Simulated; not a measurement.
# Li2Se (Fm-3m): relaxing the cell for a phonon run

Aim: bring Li2Se (Fm-3m) to small forces and stress, as phonons need.

Calculated with an electronic-structure code; DFT LDA, scalar-relativistic, plane waves, PAW.

## (1) Starting point

Symmetry: Fm-3m, No. 225, cubic system. The conventional cell has a = 6.005 Å, b = 6.005 Å, c = 6.005 Å, α = 90.00°, β = 90.00°, γ = 90.00°. Nearest to Li lie 4 Se at 2.60 Å. Nearest to Se lie 8 Li at 2.60 Å. Farther neighbours and most contacts between anions are not listed.

## (2) Probe on a coarse mesh

First a cheap look: the gap decides the mesh and the occupations, the pressure tells how far the cell has to move.

input.yaml reads:

```yaml
crystal:
  lattice:
    - [0.0, 3.0025, 3.0025]
    - [3.0025, 0.0, 3.0025]
    - [3.0025, 3.0025, 0.0]
  atoms:
    - { symbol: Li, position: [0.25, 0.25, 0.25] }
    - { symbol: Li, position: [0.75, 0.75, 0.75] }
    - { symbol: Se, position: [0.0, 0.0, 0.0] }
kpoints:
  mp_grid: { grid: [6, 6, 6] }
hamiltonian:
  xc: lda
scf:
  occupations: { method: gaussian, width: 0.1 }
output:
  forces: true
  stress: true
  eigenvalues: true
```

Command:

```bash
$ dft run input.yaml --threads 4 --pin off --max-ram 7168MiB --backend cpu --events-out ev --progress --plain --runs-dir out
```

Numbers of over 12 decimals in the logs are rounded to 6 here.

The log of the run:

```text
Engine: dft, aarch64-unknown-linux-gnu
Pseudopotentials: kind: paw
Pseudopotential: Li, paw, valence charge 3, recommended cutoff 420 eV (normal), Li.paw
Pseudopotential: Se, paw, valence charge 16, recommended cutoff 420 eV (normal), Se.paw
Functional definition: SPW92
  exchange = slater_x
  correlation = pw_c
Crystal: 3 atoms, lattice volume = 54.135 Å³
Basis set: ecut = 420 eV, 1067 PW (Γ)
[...]
P = ⅓ Tr σ = -2.5966 GPa (-25.966 kbar)
--- Band table (eV; the first three rows and the last of 16) ---
  k-point 0: bands = [... 7 lower, -8.2789, 3.1736, 3.1736, 3.1736, 6.3627, 8.6559, 8.6559, 8.6559]
  k-point 1: bands = [... 7 lower, -8.1976, 2.1305, 3.0167, 3.0167, 7.1039, 9.0191, 9.0191, 9.2962]
  k-point 2: bands = [... 7 lower, -8.0217, 0.7786, 2.7521, 2.7521, 7.8455, 9.1695, 9.1695, 10.4685]
  k-point 15: bands = [... 7 lower, -7.8143, 1.0675, 1.4551, 1.4726, 7.2801, 10.1499, 10.5470, 12.3351]
[key lines of the parts left out:]
SCF converged after 6 iterations
Free energy (F): -5790.429196 eV
Fermi energy:    4.579561 eV
```

It took 0.35 s on 4 threads of Arm Neoverse V2, shared host; peak memory 0.29 GiB; 0.85 s of CPU time.

Numbers from this step:

```
pressure           : -2.597 GPa
gap on the k-mesh  : 2.812 eV
volume per atom    : 18.05 Å³
direct gap on mesh : 3.189 eV
```

The coarse mesh shows a gap of 2.81 eV and a pressure of -2.6 GPa.

## (3) Bringing the structure to rest

Harmonic phonons are second derivatives at a point where the forces vanish, and they are wanted at zero stress, so atoms and cell are relaxed first.

input.yaml, the sections that differ from step 2:

```yaml
kpoints:
  mp_grid: { grid: [8, 8, 8] }
scf:
  occupations: { method: gaussian, width: 0.02 }
output:
  forces: true
  stress: true
  eigenvalues: true
  write_density: true
  write_potential: true
  elf: true
  volumetric_format: npy
relax:
  adjacent_minimum: "off"
  f_tol: 0.005
  max_steps: 80
  cell: { stress_tol: 0.05 }
# crystal, hamiltonian: as in step 2
```

The log of the run:

```text
[...]
Crystal: 3 atoms, lattice volume = 54.135 Å³
Basis set: ecut = 420 eV, 1067 PW (Γ)
Bands: 15, of which v1, the nominal top of the filled ones, is band 11 counted from 1 (10 counted from 0)
Symmetry: 48 space group operations
[...]
k-points: 29 of 512
[...]
SCF iter   1: F=—  HF=-5790.440002 eV  |F-HF|=—  |Δ(HF+E_count)|=         —  Δρ=5.32e-3  dr2=5.34e-3  ethr=1.77e-3  ⟨swp⟩=5.6  Hψ=2011  notcnv=0
[...]
SCF iter   6: F=-5790.429632 eV  HF=-5790.429632 eV  |F-HF|=1.59e-8  |Δ(HF+E_count)|=   1.23e-7  Δρ=2.32e-6  dr2=2.85e-9  ethr=3.48e-10  ⟨swp⟩=8.2  Hψ=2646  notcnv=0
SCF 1 converged in 6 iterations: F = -5790.429632 eV  dr2 = 2.85e-9
  Residual-converged pass: ⟨swp⟩=1.0  Hψ=551  notcnv=0  max |occ|·‖R‖ = 7.0e-9 eV (tolerance 1.0e-8 eV)  dr2=2.85e-9  dr2_onsite=2.02e-8  max |Δocc| = 0.0e0
[...]
relax step   1: F+E_penalty+E_count = -5790.42963186 eV  Δ(F+E_penalty+E_count) = +0.000e0 eV  max|allowed force component| = 1.079e-17 eV/Å  Δτ_max = 0.0000 Å  P = -2.599 GPa  Ω = 54.135 Å³  (6 SCF iters, dr2 threshold 1.00e-7 eV, accepted)
Crystal: 3 atoms, lattice volume = 50.487 Å³
Basis set: ecut = 420 eV, 965 PW (Γ)
[...]
iter 1 solved again at ethr=5.29e-6 eV; its pass at ethr=3.10e-3 eV (dr2=1.16e-3 eV) is discarded
[...]
SCF iter   4: F=-5790.464959 eV  HF=-5790.464960 eV  |F-HF|=2.93e-7  |Δ(HF+E_count)|=   8.21e-7  Δρ=1.78e-5  dr2=2.54e-7  ethr=1.36e-9  ⟨swp⟩=9.0  Hψ=3558  notcnv=0
SCF 2 converged in 4 iterations: F = -5790.464959 eV  dr2 = 2.54e-7
relax step   2: F+E_penalty+E_count = -5790.46495937 eV  Δ(F+E_penalty+E_count) = -3.533e-2 eV  max|allowed force component| = 6.862e-17 eV/Å  Δτ_max = 0.0000 Å  P = -0.340 GPa  Ω = 50.487 Å³  energy of the carried Pulay correction = +3.482e-4 eV  (4 SCF iters, dr2 threshold 3.00e-7 eV, accepted)
Crystal: 3 atoms, lattice volume = 49.980 Å³
Basis set: ecut = 420 eV, 941 PW (Γ)
[...]
SCF iter   3: F=-5790.465485 eV  HF=-5790.465486 eV  |F-HF|=2.13e-7  |Δ(HF+E_count)|=   4.55e-8  Δρ=1.12e-5  dr2=1.27e-7  ethr=1.32e-9  ⟨swp⟩=5.0  Hψ=2413  notcnv=0
SCF 3 converged in 3 iterations: F = -5790.465485 eV  dr2 = 1.27e-7
relax step   3: F+E_penalty+E_count = -5790.46548534 eV  Δ(F+E_penalty+E_count) = -5.260e-4 eV  max|allowed force component| = 8.250e-17 eV/Å  Δτ_max = 0.0000 Å  P = +0.043 GPa  Ω = 49.980 Å³  energy of the carried Pulay correction = +3.999e-4 eV  (3 SCF iters, dr2 threshold 2.89e-7 eV, accepted)
[...]
SCF iter   5: F=-5790.465093 eV  HF=-5790.465093 eV  |F-HF|=2.73e-12  |Δ(HF+E_count)|=  6.75e-10  Δρ=1.19e-7  dr2=1.93e-12  ethr=1.00e-12  ⟨swp⟩=4.0  Hψ=1767  notcnv=0
SCF 4 converged in 5 iterations: F = -5790.465093 eV  dr2 = 1.93e-12
relax step   4: F+E_penalty+E_count = -5790.46509279 eV  Δ(F+E_penalty+E_count) = +3.925e-4 eV  max|allowed force component| = 5.937e-17 eV/Å  Δτ_max = 0.0000 Å  P = +0.042 GPa  Ω = 49.980 Å³  stress off target by 4.18e-2 GPa  SCF on the basis re-selected at this cell (its energy is not comparable with the rows above)  (5 SCF iters)
basis re-selected at this cell: Δ(F+E_penalty+E_count) = +3.925e-4 eV, ΔP = -0.001 GPa vs the last step (what re-selecting the basis moved, of the pressure what is left beyond the Pulay correction that the steps carried, after the strain that the cell walked since its last selection, with what the two solves' SCF thresholds leave and, on support functions, any second-order correction that the steps lacked; it is no m [...]
SCF converged after 5 iterations
Free energy (F): -5790.465093 eV
[...]
Internal energy: -5790.465093 eV  (E = F + TS)
E sigma→0 (E₀):  -5790.465093 eV
Fermi energy:    5.213735 eV
[...]
--- Stress (GPa, compression-positive) ---
        0.041786      -0.000000      -0.000000
       -0.000000       0.041786      -0.000000
       -0.000000      -0.000000       0.041786
  P = ⅓ Tr σ = 0.0418 GPa (0.418 kbar)
--- Band table (eV; the first three rows and the last of 29) ---
  k-point 0: bands = [... 7 lower, -7.8284, 3.8425, 3.8425, 3.8425, 7.3782, 9.3551, 9.3551, 9.3551]
  k-point 1: bands = [... 7 lower, -7.7739, 3.1143, 3.7349, 3.7349, 7.8755, 9.6054, 9.6054, 9.8069]
  k-point 2: bands = [... 7 lower, -7.6345, 1.8943, 3.5073, 3.5073, 8.5079, 9.9383, 9.9383, 10.8609]
  k-point 28: bands = [... 7 lower, -7.2814, 1.7489, 1.7489, 1.8240, 8.9793, 10.2641, 12.1025, 12.1025]
--- Relaxed structure (3 steps of the walk, 3 accepted, 1 SCFs on fresh bases) ---
  F+E_penalty+E_count = -5790.46509279 eV   max|allowed force component| = 5.937e-17 eV/Å   (the final SCF, on the basis selected at the relaxed cell)
  cell:  # Å, volume = 49.9803 Å³
    - [0, 2.923634, 2.923634]
    - [2.923634, 0, 2.923634]
    - [2.923634, 2.923634, 0]
  atoms:
    - { symbol: Li, position: [0.250000, 0.250000, 0.250000] }
    - { symbol: Li, position: [0.750000, 0.750000, 0.750000] }
    - { symbol: Se, position: [0, 0, 0] }
```

The job ended after 1.7 s (4 threads; peak memory 0.33 GiB; 5.4 s of CPU time).

Relaxation path:

```tsv
step	energy less that of the first step (eV)	largest force component (eV/Å)	pressure (GPa)	volume (Å³)
1	0.0000	0.0000	-2.60	54.14
2	-0.0353	0.0000	-0.34	50.49
3	-0.0359	0.0000	0.04	49.98
4*	-0.0355	0.0000	0.04	49.98
```

Relaxation steps marked * repeat the geometry before them on a plane-wave basis chosen anew for their cell, so energy and pressure can jump there.

The run keeps the 48 symmetry operations that it works with, so distortions that break them were not tested.

```tsv
conventional cell, symmetrised	before	after	change
a (Å)	6.005	5.847	-2.6 %
b (Å)	6.005	5.847	-2.6 %
c (Å)	6.005	5.847	-2.6 %
volume (Å³/atom)	18.05	16.66	-7.7 %
```

The relaxed structure:

```xyz
3
Lattice="0.0000 2.9236 2.9236 2.9236 0.0000 2.9236 2.9236 2.9236 0.0000" Properties=species:S:1:pos:R:3 pbc="T T T"
Li    1.4618    1.4618    1.4618
Li    4.3855    4.3855    4.3855
Se    0.0000    0.0000    0.0000
```

Numbers from this step:

```
pressure           : 0.04179 GPa
gap on the k-mesh  : 2.742 eV
volume per atom    : 16.66 Å³
direct gap on mesh : 3.536 eV
```

Valence density in the ac plane of a cell with a along [110], b along [-110] and c along [001] of the cube at fractional y = 0.000, with atoms of Li and Se within 0.2 Å of it. It is the smooth field of the valence electrons, not physical close to the nuclei.

Ten steps, logarithmic in the rise over the least value, from '_' (0 e/Å³) to '@' (32 e/Å³), each cell a mean:
```
@@**::..________..--**@@%%==::..______..::==%%
++--::..________..::--++==::..__________..::==
::....__..----..__....::::....__::--::__....::
..______::****::______..________++**==________
________::++++::________________==++==________
__________....____________________..__________
______________________________________________
______________________________________________
______________________________________________
______________________________________________
__________----__________________::--::________
________::****::________________++**==________
....____::++++::____........____==++==____....
--::..____....____..::--::::..__....____..::::
##==::..________..::==##**--..__________..--**
@@##--..________..--##@@%%==::..______..::++@@
```
Columns run along a (8.3 Å), rows up along c (5.8 Å), edges of the conventional cell, whose origin can differ from the input's. Atoms in or near the plane, at fractional coordinates: Li at (0.25, 0.25), Li at (0.75, 0.25), Li at (0.25, 0.75), Li at (0.75, 0.75), Se at (0.00, 0.00), Se at (0.50, 0.00).

ELF in the ac plane of a cell with a along [110], b along [-110] and c along [001] of the cube at fractional y = 0.000, with atoms of Li and Se within 0.2 Å of it. It is the smooth field of the valence electrons, not physical close to the nuclei.

Ten even steps from '_' (0.02) to '@' (0.97), each cell a mean:
```
--**%%##++....++##%%**--==##%%##--..--##%%##==
##%%%%##::____::**%%######%%%%++____..++##%%##
%%%%##--..====..==##%%%%%%%%**..::++::::**##%%
##**==..--@@@@--..++**####**::..##@@##..--**##
==--..__--%%%%::__..--==--::____**%%++____::--
..________....________..________..::________..
______________________________________________
__________________________________..__________
______________________________________________
______________________________________________
::..______====..____..::::..____::++::____..::
++++--__--@@@@--__--++++++==....##@@##....==++
####**::::%%%%::::**########==..++@@++..==####
%%%%##++........++%%%%%%%%%%##--....__--##%%%%
++##%%##==____==##%%##++**##%%**::__::**%%%%**
..++%%##++....++%%%%++..--##%%##--..--##%%##--
```
Columns run along a (8.3 Å), rows up along c (5.8 Å), edges of the conventional cell, whose origin can differ from the input's. Atoms in or near the plane, at fractional coordinates: Li at (0.25, 0.25), Li at (0.75, 0.25), Li at (0.25, 0.75), Li at (0.75, 0.75), Se at (0.00, 0.00), Se at (0.50, 0.00).

Electrostatic potential energy in the ac plane of a cell with a along [110], b along [-110] and c along [001] of the cube at fractional y = 0.000, with atoms of Li and Se within 0.2 Å of it. With pseudopotentials it is smooth inside the atoms' cores, unlike the true potential.

Ten even steps from '0' (-25 eV) to '9' (9 eV), each cell a mean:
```
64489999844653699999635
33688778863334888788743
67886236887668874247886
99983003899999861016899
99984004899999962027999
99997557999999986568999
99999889999999998889999
99999999999999999999999
99999999999999999999999
99998778999999998789999
99986236899999974247999
99983003899999861016999
88984004898889872027898
35787557875346886568864
43588888853443788888734
74389999835763699999536
```
Columns run along a (8.3 Å; values clipped at the 3rd and 97th percentile), rows up along c (5.8 Å), edges of the conventional cell, whose origin can differ from the input's. Atoms in or near the plane, at fractional coordinates: Li at (0.25, 0.25), Li at (0.75, 0.25), Li at (0.25, 0.75), Li at (0.75, 0.75), Se at (0.00, 0.00), Se at (0.50, 0.00).

In this step the volume went from 18.05 to 16.66 Å³/atom.

## (4) Relaxing to small forces for the phonons

Phonons need a cell at rest on their own settings, so the relaxation is repeated with tight tolerances on forces and stress, using the mesh and the filling of the phonon run that follows.

input.yaml reads:

```yaml
crystal:
  lattice:
    - [0.0, 2.9236344406, 2.9236344406]
    - [2.9236344406, 0.0, 2.9236344406]
    - [2.9236344406, 2.9236344406, 0.0]
  atoms:
    - { symbol: Li, position: [0.25, 0.25, 0.25] }
    - { symbol: Li, position: [0.75, 0.75, 0.75] }
    - { symbol: Se, position: [0.0, 0.0, 0.0] }
kpoints:
  mp_grid: { grid: [8, 8, 8] }
hamiltonian:
  xc: lda
scf:
  occupations: { method: fixed }
output:
  forces: true
  stress: true
  eigenvalues: true
relax:
  adjacent_minimum: "off"
  f_tol: 0.001
  max_steps: 60
  cell: { stress_tol: 0.01 }
```

The log of the run:

```text
[...]
Crystal: 3 atoms, lattice volume = 49.980 Å³
Basis set: ecut = 420 eV, 941 PW (Γ)
Bands: 15, of which v1, the nominal top of the filled ones, is band 11 counted from 1 (10 counted from 0)
[... 1 set-up line as in the run before ...]
[...]
k-points: 29 of 512
[...]
k-point 28: bands = [... 7 lower, -7.2873, 1.7434, 1.7434, 1.8191, 8.9707, 10.2541, 12.0918, 12.0918]
--- Relaxed structure (2 steps of the walk, 2 accepted, 1 SCFs on fresh bases) ---
[...]
cell:  # Å, volume = 50.0227 Å³
    - [0, 2.924460, 2.924460]
    - [2.924460, 0, 2.924460]
    - [2.924460, 2.924460, 0]
  atoms:
    - { symbol: Li, position: [0.25, 0.25, 0.25] }
    - { symbol: Li, position: [0.750000, 0.750000, 0.750000] }
    - { symbol: Se, position: [0, 0, 0] }
[key lines of the parts left out:]
SCF converged after 4 iterations
Free energy (F): -5790.465096 eV
Fermi energy:    3.835072 eV
P = ⅓ Tr σ = 0.0091 GPa (0.091 kbar)
```

Wall time 1.2 s (4 threads); peak memory 0.32 GiB; 3.6 s of CPU time.

Little changed from the start: no atom moved by 0.005 Å and no cell edge by 0.1 %.

Numbers from this step:

```yaml
pressure: 0.009058 GPa
gap_on_the_k_mesh: 2.743 eV
volume_per_atom: 16.67 Å³
direct_gap_on_mesh: 3.532 eV
```

The forces vanish by symmetry and the pressure is 0.009 GPa, within the tolerances set. The cell now holds 16.67 Å³/atom.

## (5) What came out

- space group after relaxation (within 0.01 Å): Fm-3m
- lattice constant a: 5.849 Å
- lattice constant b: 5.849 Å
- lattice constant c: 5.849 Å
- volume per atom: 16.7 Å³
- gap on the k-mesh: 2.74 eV

The forces vanish by symmetry and the pressure is 0.009 GPa, within the tolerances set. The cell now holds 16.67 Å³/atom. The relaxation keeps the symmetry of its start, so it says nothing on stability against lower symmetry.

[Logs are printed without paths, hosts, clocks, repeated set-up lines and the standing remarks that a program may print on its own settings, such as how far it seeks lower states.]

[Hosts, paths, dates, database ids (printed as entryN), source tags and the programs' standing remarks are cut or masked in the printed files.]
